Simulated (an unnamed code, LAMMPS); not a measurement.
## Liquid Si0.8Ge0.2 at 3000 K (137 atoms): a reference run and its variants

Density of this cell: 2.92 g/cm³. The cell holds 137 atoms: 110 Si and 27 Ge. Cell: a = 14.208 Å, b = 14.208 Å, c = 14.208 Å, α = 90.0°, β = 90.0°, γ = 90.0°. 137 atoms (110 Si, 27 Ge) placed at random at 2.92 g/cm³, melted at 3500 K for 10 ps at fixed volume with the Tersoff potential (Tersoff, Phys. Rev. B 39, 5566 (1989)). Snapshot at the end of a hold of 5 ps at 3000 K and fixed volume.

Geometry: as built.

Reference run: Kohn-Sham DFT, PBE, PAW (set soft_2), plane waves (unnamed code), cutoff 420 eV, Γ point, gaussian smearing of 0.05 eV.

- r.m.s. force component: 1.099 eV/Å
- pressure: 1.536 GPa
- spacing of highest filled and lowest empty level: 0.0153 eV
- SCF cycles: 11
- time: 44 s on 4 threads of Intel Xeon Platinum 8488C (Sapphire Rapids), shared host

Variants, in no order:
A. support functions medium
B. cutoff 500 eV
C. cutoff 250 eV

Q: Order the variants from the smallest to the largest r.m.s. change of the forces.

B, A, C.

```csv
variant,"Δ force, r.m.s. (meV/Å)",share of r.m.s. force (%)
B. cutoff 500 eV,0.062,0.0057
A. support functions medium,0.433,0.0394
C. cutoff 250 eV,22.0,2.00
```

[Logs are printed without paths, hosts, clocks, repeated set-up lines and the standing remarks that a program may print on its own settings, such as how far it seeks lower states.]

[Hosts, paths, dates, database ids (printed as entryN), source tags and the programs' standing remarks are cut or masked in the printed files.]
